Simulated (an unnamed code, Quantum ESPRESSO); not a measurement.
# SnSe2 (P-3m1): what goes wrong in a phonon run

Aim: a sound run on SnSe2 (P-3m1), then inputs with one fault each.

Method: DFT LDA, scalar-relativistic, plane waves, JTH PAW pseudopotentials, in Quantum ESPRESSO 7.5.

**1. The structure**

It takes space group P-3m1 (No. 164, trigonal). The conventional cell has a = 3.800 Å, b = 3.800 Å, c = 5.847 Å, α = 90.00°, β = 90.00°, γ = 120.00°. Nearest to Sn lie 6 Se at 2.70 Å. Nearest to Se lie 3 Sn at 2.70 Å. Farther neighbours and most contacts between anions are not listed.

**2. Self-consistent run for the response**

Perturbation theory inherits every error of the wavefunctions, so the threshold is set near the limit of the arithmetic. With a gap, occupations are fixed, which also allows the response to an electric field.

scf.in reads:

```
&CONTROL
  calculation = 'scf'
  prefix      = 'x'
  outdir      = './tmp'
  pseudo_dir  = './pseudo'
  tprnfor     = .true.
  tstress     = .true.
/
&SYSTEM
  ibrav       = 4
  celldm(1)   = 7.1804613
  celldm(3)   = 1.5388184
  nat         = 3
  ntyp        = 2
  ecutwfc     = 40.0
  ecutrho     = 200.0
  occupations = 'fixed'
  nbnd        = 15
/
&ELECTRONS
  conv_thr         = 1.0d-12
  mixing_beta      = 0.7
  electron_maxstep = 100
/
ATOMIC_SPECIES
 Sn    118.7100  Sn.upf
 Se     78.9710  Se.upf
ATOMIC_POSITIONS crystal
 Sn     0.000000000   0.000000000   0.000000000
 Se     0.333333333   0.666666667   0.269709299
 Se     0.666666667   0.333333333   0.730290701
K_POINTS automatic
 9 9 4 0 0 0
```

Launch:

```
$ OMP_NUM_THREADS=1 mpirun -n 4 pw.x -nk 4 -in scf.in > scf.out
```

Log:

```text
[banners, grids, parts of the stress and lines that vanish by symmetry left out]
Program PWSCF v.7.5
     file Sn.upf: wavefunction(s)  0S 5P 0P 4D 0D renormalized
     file Se.upf: wavefunction(s)  0S 4P 0P renormalized
[...]
kinetic-energy cutoff     =      40.0000  Ry
     charge density cutoff     =     200.0000  Ry
     scf convergence threshold =      1.0E-12
[...]
Exchange-correlation= SLA PW NOGX NOGC
                           (   1   4   0   0   0   0   0)
[...]
12 Sym. Ops., with inversion, found
[...]
number of k points=    43
[...]
End of self-consistent calculation
[...]
highest occupied, lowest unoccupied level (ev):     7.1747    7.4948
!    total energy              =    -797.21708868 Ry
[...]
convergence has been achieved in  13 iterations
[...]
atom    1 type  1   force =     0.00000000    0.00000000    0.00000000
     atom    2 type  2   force =     0.00000000    0.00000000   -0.00000570
     atom    3 type  2   force =     0.00000000    0.00000000    0.00000570
     Total force =     0.000008     Total SCF correction =     0.000001
[...]
total   stress  (Ry/bohr**3)                   (kbar)     P=        0.74
[...]
XML data file, charge density, pseudopotentials, collected wavefunctions

   JOB DONE.
```

Elapsed: 11 s, on 4 MPI ranks of Intel Xeon 6975P-C (Granite Rapids), shared host.

This step gave:

```
volume per atom   : 24.37 Å³
pressure          : 0.074 GPa
gap on the k-mesh : 0.3201 eV
```

The cell stands at 0.074 GPa, close enough for phonons.

**3. Zone-centre response**

At q = 0 one unit cell holds all displacements; symmetry groups them into irreducible representations that are solved one by one. The response to a field gives ε∞ and the Born charges, which polar modes need.

ph.in reads:

```
phonons
&INPUTPH
  prefix = 'x'
  outdir = './tmp'
  fildyn = 'g.dyn'
  tr2_ph = 1.0d-18
  epsil  = .true.
/
0.000000000000 0.000000000000 0.000000000000
```

Launch:

```
$ OMP_NUM_THREADS=1 mpirun -n 4 ph.x -nk 4 -in ph.in > ph.out
```

Log:

```text
[banners, grids, parts of the stress and lines that vanish by symmetry left out]
[banner, memory and clock lines left out]
Program PHONON v.7.5

     ./tmp/x.save/

     file Sn.upf: wavefunction(s)  0S 5P 0P 4D 0D renormalized
     file Se.upf: wavefunction(s)  0S 4P 0P renormalized

     IMPORTANT: XC functional enforced from input :
     Exchange-correlation= PW
                           (   1   4   0   0   0   0   0)
     Any further DFT definition will be discarded
     Please, verify this is what you really want

     G-vector sticks info

     Check: negative core charge=   -0.000015

     negative rho (up, down):  5.375E-04 0.000E+00
     Reading collected, re-writing distributed wavefunctions in ./tmp/

     Number and degeneracy of irreps per q-point
       N         xq(1)         xq(2)         xq(3)   N irreps
       1   0.000000000   0.000000000   0.000000000       6
        1   2   1   1   2   2

     Calculation of q =    0.0000000   0.0000000   0.0000000

     phonons

     bravais-lattice index     =            4
     lattice parameter (alat)  =       7.1805  a.u.
     unit-cell volume          =     493.3726 (a.u.)^3
     number of atoms/cell      =            3
     number of atomic types    =            2
     kinetic-energy cut-off    =      40.0000  Ry
     charge density cut-off    =     200.0000  Ry
     convergence threshold     =      1.0E-18
     beta                      =       0.7000
     number of iterations used =            4
     Exchange-correlation= PW
                           (   1   4   0   0   0   0   0)

     celldm(1)=    7.18046  celldm(2)=    0.00000  celldm(3)=    1.53882
     celldm(4)=    0.00000  celldm(5)=    0.00000  celldm(6)=    0.00000

     crystal axes: (cart. coord. in units of alat)
               a(1) = (  1.0000  0.0000  0.0000 )
               a(2) = ( -0.5000  0.8660  0.0000 )
               a(3) = (  0.0000  0.0000  1.5388 )

     reciprocal axes: (cart. coord. in units 2 pi/alat)
               b(1) = (  1.0000  0.5774 -0.0000 )
               b(2) = (  0.0000  1.1547  0.0000 )
               b(3) = (  0.0000 -0.0000  0.6498 )

     Atoms inside the unit cell:

     Cartesian axes

     site n.  atom      mass           positions (alat units)
        1  Sn    118.7100   tau(    1) = (    0.00000    0.00000    0.00000  )
        2  Se     78.9710   tau(    2) = (   -0.00000    0.57735    0.41503  )
        3  Se     78.9710   tau(    3) = (    0.50000    0.28868    1.12378  )

     Computing dynamical matrix for
                    q = (   0.0000000   0.0000000   0.0000000 )

     13 Sym.Ops. (with q -> -q+G )

     G cutoff =  261.2011  (  23611 G-vectors)     FFT grid: ( 36, 36, 50)
     G cutoff =  208.9609  (  16923 G-vectors)  smooth grid: ( 30, 30, 45)
     number of k points=    43
                       cart. coord. in units 2pi/alat
        k(    1) = (   0.0000000   0.0000000   0.0000000), wk =   0.0061728
        k(    2) = (   0.0000000   0.0000000   0.1624623), wk =   0.0123457
        k(    3) = (   0.0000000   0.0000000  -0.3249246), wk =   0.0061728
        [... further k-points left out ...]

     PseudoPot. # 1 for Sn read from file:
     ./pseudo/Sn.upf
     Pseudo is Projector augmented-wave + core cor, Zval = 14.0
     Shape of augmentation charge: BESSEL
     Using radial grid of 1090 points,  6 beta functions with:
                l(1) =   0
                l(2) =   0
                l(3) =   1
                l(4) =   1
                l(5) =   2
                l(6) =   2
     Q(r) pseudized with 0 coefficients

     PseudoPot. # 2 for Se read from file:
     ./pseudo/Se.upf
     Pseudo is Projector augmented-wave + core cor, Zval =  6.0
     Shape of augmentation charge: BESSEL
     Using radial grid of 1059 points,  4 beta functions with:
                l(1) =   0
                l(2) =   0
                l(3) =   1
                l(4) =   1
     Q(r) pseudized with 0 coefficients

     Mode symmetry, D_3d (-3m)  point group:

     Electric field:
     Dielectric constant
     Born effective charges as d Force / d E

     Atomic displacements:
     There are    6 irreducible representations

     Representation     1      1 modes -  To be done

     Representation     2      2 modes -  To be done

     Representation     3      1 modes -  To be done

     Representation     4      1 modes -  To be done

     Representation     5      2 modes -  To be done

     Representation     6      2 modes -  To be done

     Alpha used in Ewald sum =   1.9000

     negative rho (up, down):  5.375E-04 0.000E+00

     Electric Fields Calculation

      iter #   1   av.it.:   7.6
      thresh= 1.000E-02 alpha_mix =  0.700 |ddv_scf|^2 =  5.945E-06

      iter #   2   av.it.:  12.1
      thresh= 2.438E-04 alpha_mix =  0.700 |ddv_scf|^2 =  1.386E-05

      iter #   3   av.it.:   9.6
      thresh= 3.723E-04 alpha_mix =  0.700 |ddv_scf|^2 =  7.187E-09

      iter #   4   av.it.:  13.2
      thresh= 8.478E-06 alpha_mix =  0.700 |ddv_scf|^2 =  1.328E-10

      iter #   5   av.it.:  12.9
      thresh= 1.153E-06 alpha_mix =  0.700 |ddv_scf|^2 =  6.505E-12

      iter #   6   av.it.:  12.6
      thresh= 2.551E-07 alpha_mix =  0.700 |ddv_scf|^2 =  1.467E-13

      iter #   7   av.it.:  12.6
      thresh= 3.830E-08 alpha_mix =  0.700 |ddv_scf|^2 =  9.339E-15

      iter #   8   av.it.:  12.8
      thresh= 9.664E-09 alpha_mix =  0.700 |ddv_scf|^2 =  5.967E-16

      iter #   9   av.it.:  12.4
      thresh= 2.443E-09 alpha_mix =  0.700 |ddv_scf|^2 =  4.218E-17

      iter #  10   av.it.:  12.0
      thresh= 6.495E-10 alpha_mix =  0.700 |ddv_scf|^2 =  1.251E-18

      iter #  11   av.it.:  12.8
      thresh= 1.119E-10 alpha_mix =  0.700 |ddv_scf|^2 =  3.569E-20

     End of electric fields calculation

          Dielectric constant in cartesian axis

          (      16.159288679      -0.000000000       0.000000000 )
          (      -0.000000000      16.159288679       0.000000000 )
          (       0.000000000       0.000000000      17.789740005 )

          Effective charges (d Force / dE) in cartesian axis without acoustic sum rule applied (asr)

           atom    1  Sn    Mean Z*:        4.44196
      Ex  (        5.29591       -0.00000        0.00000 )
      Ey  (       -0.00000        5.29591        0.00000 )
      Ez  (        0.00000       -0.00000        2.73405 )
           atom    2  Se    Mean Z*:       -2.24914
      Ex  (       -2.70280       -0.00000        0.00000 )
      Ey  (        0.00000       -2.70280       -0.00000 )
      Ez  (        0.00000        0.00000       -1.34182 )
           atom    3  Se    Mean Z*:       -2.24914
      Ex  (       -2.70280       -0.00000        0.00000 )
      Ey  (        0.00000       -2.70280        0.00000 )
      Ez  (        0.00000        0.00000       -1.34182 )

          Effective charges Sum: Mean:       -0.05633
             -0.10969       -0.00000        0.00000
             -0.00000       -0.10969        0.00000
              0.00000        0.00000        0.05041

          Effective charges (d Force / dE) in cartesian axis with asr applied:
           atom    1  Sn    Mean Z*:        4.46073
      E*x (        5.33247       -0.00000       -0.00000 )
      E*y (       -0.00000        5.33247       -0.00000 )
      E*z (        0.00000       -0.00000        2.71724 )
           atom    2  Se    Mean Z*:       -2.23037
      E*x (       -2.66624        0.00000        0.00000 )
      E*y (        0.00000       -2.66624       -0.00000 )
      E*z (        0.00000        0.00000       -1.35862 )
           atom    3  Se    Mean Z*:       -2.23037
      E*x (       -2.66624        0.00000       -0.00000 )
      E*y (        0.00000       -2.66624        0.00000 )
      E*z (        0.00000        0.00000       -1.35862 )

     Representation #   1 mode #   1

     Self-consistent Calculation

      iter #   1   av.it.:   6.1
      thresh= 1.000E-02 alpha_mix =  0.700 |ddv_scf|^2 =  2.146E-05

      iter #   2   av.it.:  10.8
      thresh= 4.632E-04 alpha_mix =  0.700 |ddv_scf|^2 =  4.492E-05

      iter #   3   av.it.:  10.0
      thresh= 6.702E-04 alpha_mix =  0.700 |ddv_scf|^2 =  6.367E-08

[...]
End of self-consistent calculation

     Convergence has been achieved

     Representation #   2 modes #   2   3

     Self-consistent Calculation

[...]
End of self-consistent calculation

     Convergence has been achieved

     Representation #   3 mode #   4

     Self-consistent Calculation

[...]
End of self-consistent calculation

     Convergence has been achieved

     Representation #   4 mode #   5

     Self-consistent Calculation

[...]
End of self-consistent calculation

     Convergence has been achieved

     Representation #   5 modes #   6   7

     Self-consistent Calculation

[...]
End of self-consistent calculation

     Convergence has been achieved

     Representation #   6 modes #   8   9

     Self-consistent Calculation

[...]
iter #   3   av.it.:  12.4
      thresh= 5.123E-05 alpha_mix =  0.700 |ddv_scf|^2 =  1.091E-09

      iter #   4   av.it.:  13.5
      thresh= 3.303E-06 alpha_mix =  0.700 |ddv_scf|^2 =  2.113E-10

      iter #   5   av.it.:  12.5
      thresh= 1.454E-06 alpha_mix =  0.700 |ddv_scf|^2 =  5.548E-11

      iter #   6   av.it.:  12.5
      thresh= 7.448E-07 alpha_mix =  0.700 |ddv_scf|^2 =  7.222E-13

      iter #   7   av.it.:  12.5
      thresh= 8.498E-08 alpha_mix =  0.700 |ddv_scf|^2 =  5.833E-15

      iter #   8   av.it.:  12.6
      thresh= 7.637E-09 alpha_mix =  0.700 |ddv_scf|^2 =  1.018E-17

      iter #   9   av.it.:  12.9
      thresh= 3.191E-10 alpha_mix =  0.700 |ddv_scf|^2 =  1.103E-19

     End of self-consistent calculation

     Convergence has been achieved

     Number of q in the star =    1
     List of q in the star:
          1   0.000000000   0.000000000   0.000000000

          Dielectric constant in cartesian axis

          (      16.159288679      -0.000000000       0.000000000 )
          (      -0.000000000      16.159288679       0.000000000 )
          (       0.000000000       0.000000000      17.789740005 )

          Effective charges (d Force / dE) in cartesian axis without acoustic sum rule applied (asr)

           atom    1  Sn    Mean Z*:        4.44196
      Ex  (        5.29591       -0.00000        0.00000 )
      Ey  (       -0.00000        5.29591        0.00000 )
      Ez  (        0.00000       -0.00000        2.73405 )
           atom    2  Se    Mean Z*:       -2.24914
      Ex  (       -2.70280       -0.00000        0.00000 )
      Ey  (        0.00000       -2.70280       -0.00000 )
      Ez  (        0.00000        0.00000       -1.34182 )
           atom    3  Se    Mean Z*:       -2.24914
      Ex  (       -2.70280       -0.00000        0.00000 )
      Ey  (        0.00000       -2.70280        0.00000 )
      Ez  (        0.00000        0.00000       -1.34182 )

          Effective charges Sum: Mean:       -0.05633
             -0.10969       -0.00000        0.00000
             -0.00000       -0.10969        0.00000
              0.00000        0.00000        0.05041

          Effective charges (d Force / dE) in cartesian axis with asr applied:
           atom    1  Sn    Mean Z*:        4.46073
      E*x (        5.33247       -0.00000       -0.00000 )
      E*y (       -0.00000        5.33247       -0.00000 )
      E*z (        0.00000       -0.00000        2.71724 )
           atom    2  Se    Mean Z*:       -2.23037
      E*x (       -2.66624        0.00000        0.00000 )
      E*y (        0.00000       -2.66624       -0.00000 )
      E*z (        0.00000        0.00000       -1.35862 )
           atom    3  Se    Mean Z*:       -2.23037
      E*x (       -2.66624        0.00000       -0.00000 )
      E*y (        0.00000       -2.66624        0.00000 )
      E*z (        0.00000        0.00000       -1.35862 )

     Diagonalizing the dynamical matrix

     q = (    0.000000000   0.000000000   0.000000000 )

 **************************************************************************
     freq (    1) =      -0.039160 [THz] =      -1.306231 [cm-1]
     freq (    2) =       0.018434 [THz] =       0.614879 [cm-1]
     freq (    3) =       0.018434 [THz] =       0.614879 [cm-1]
     freq (    4) =       3.875474 [THz] =     129.271899 [cm-1]
     freq (    5) =       3.875474 [THz] =     129.271899 [cm-1]
     freq (    6) =       4.340283 [THz] =     144.776250 [cm-1]
     freq (    7) =       4.340283 [THz] =     144.776250 [cm-1]
     freq (    8) =       5.417911 [THz] =     180.722054 [cm-1]
     freq (    9) =       7.248196 [THz] =     241.773787 [cm-1]
 **************************************************************************

     Mode symmetry, D_3d (-3m)  point group:

     freq (   1-   1) =         -1.3  [cm-1]   --> A_2u L_2'       I
     freq (   2-   3) =          0.6  [cm-1]   --> E_u  L_3'       I
     freq (   4-   5) =        129.3  [cm-1]   --> E_g  L_3        R
     freq (   6-   7) =        144.8  [cm-1]   --> E_u  L_3'       I
     freq (   8-   8) =        180.7  [cm-1]   --> A_1g L_1        R
     freq (   9-   9) =        241.8  [cm-1]   --> A_2u L_2'       I
```

Wall time 3.4 min (4 MPI ranks); 14 min of CPU time.

This step gave:

```yaml
miss_of_the_charge_sum_rule: 0.1097 e
largest_acoustic_frequency_at_the_zone_centre_before_the_sum_rule: -1.31 cm⁻¹
highest_optical_zone_centre_mode_no_lo_to_term: 241.8 cm⁻¹
lowest_optical_zone_centre_mode: 129.3 cm⁻¹
mean_high_frequency_dielectric_constant: 16.70
largest_born_charge_in_size_third_of_the_trace: 4.442 e
```

Born charge (rows field, columns displacement), before the sum rule (e), principal values of the symmetric part by kind of site:

| atom | atoms with these values | low | middle | high | mean |
| --- | --- | --- | --- | --- | --- |
| Sn1 | 1 | 2.73 | 5.30 | 5.30 | 4.44 |
| Se2 | 2 | -2.70 | -2.70 | -1.34 | -2.25 |

In full for Sn1:

```
5.30 0.00 0.00
0.00 5.30 0.00
0.00 0.00 2.73
```

High-frequency dielectric tensor:

```
16.16  0.00  0.00
 0.00 16.16  0.00
 0.00  0.00 17.79
```

The acoustic modes at Γ come out as far as 1.3 cm⁻¹ from zero, where they should vanish, a small numerical error; the Born charges miss their sum rule by 0.11 e, too much: mesh or cutoff is short for the field response.

**4. Zone-centre response: a misspelt key**

It starts from a fresh copy of the ground state of step 2.

ph.in, as its differences from that of step 3:

```diff
@@ -4,5 +4,6 @@
   outdir = './tmp'
-  fildyn = 'g.dyn'
+  fildyn = 'b.dyn'
   tr2_ph = 1.0d-18
   epsil  = .true.
+  tr2ph  = 1.0d-14
 /
```

Log:

```text
[banner, memory and clock lines left out]
Program PHONON v.7.5

 %%%%%%%%%%%%%%%%%%%%%%%%%%%%%%%%%%%%%%%%%%%%%%%%%%%%%%%%%%%%%%%%%%%%%%%%%%%%%%
     Error in routine  read_namelists (1):
      bad line in namelist &inputph: "  tr2ph  = 1.0d-14" (error could be in the previous line)
 %%%%%%%%%%%%%%%%%%%%%%%%%%%%%%%%%%%%%%%%%%%%%%%%%%%%%%%%%%%%%%%%%%%%%%%%%%%%%%

     stopping ...
```

Run time: 0.67 s. Hardware: 4 MPI ranks.

The program refused the input: “Error in routine read_namelists (1): bad line in namelist &inputph: " tr2ph = 1.0d-14" (error could be in the previous line)”.

The fault: a misspelt key.

The parser knows a fixed set of names; the spelling has to be mended.

**5. Linear response at Γ: a prefix that no ground state has**

A fault is put into the input on purpose.

It starts from a fresh copy of the ground state of step 2.

ph.in reads:

```
phonons
&INPUTPH
  prefix = 'y'
  outdir = './tmp'
  fildyn = 'b.dyn'
  tr2_ph = 1.0d-18
  epsil  = .true.
/
0.000000000000 0.000000000000 0.000000000000
```

Log:

```text
[banner, memory and clock lines left out]
Program PHONON v.7.5

     ./tmp/y.save/
     Message from routine qexsd_readschema :
     xml data file ./tmp/y.save/data-file-schema.xml not found

 %%%%%%%%%%%%%%%%%%%%%%%%%%%%%%%%%%%%%%%%%%%%%%%%%%%%%%%%%%%%%%%%%%%%%%%%%%%%%%
     Error in routine read_xml_file (1):
     fatal error reading xml file
 %%%%%%%%%%%%%%%%%%%%%%%%%%%%%%%%%%%%%%%%%%%%%%%%%%%%%%%%%%%%%%%%%%%%%%%%%%%%%%

     stopping ...
```

It took 0.65 s on 4 MPI ranks.

The program refused the input: “Error in routine read_xml_file (1): fatal error reading xml file”.

The fault: a prefix that no ground state has.

prefix and outdir have to be those of the pw.x run.

**6. Outcome**

| Property | Result |
| --- | --- |
| A misspelt key (ph.x) | refused: Error in routine read_namelists (1): bad line in namelist &inputph: " tr2ph = 1.0d-14" (error could be in the previous line) |
| A prefix that no ground state has (ph.x) | refused: Error in routine read_xml_file (1): fatal error reading xml file |

**Reading.** An error message ends the chain for a misspelt key and a prefix that no ground state has.

[Host names and launcher messages were left out of these logs when they were recorded.]

[Logs are printed without paths, hosts, clocks, repeated set-up lines and the standing remarks that a program may print on its own settings, such as how far it seeks lower states.]

[Hosts, paths, dates, database ids (printed as entryN), source tags and the programs' standing remarks are cut or masked in the printed files.]
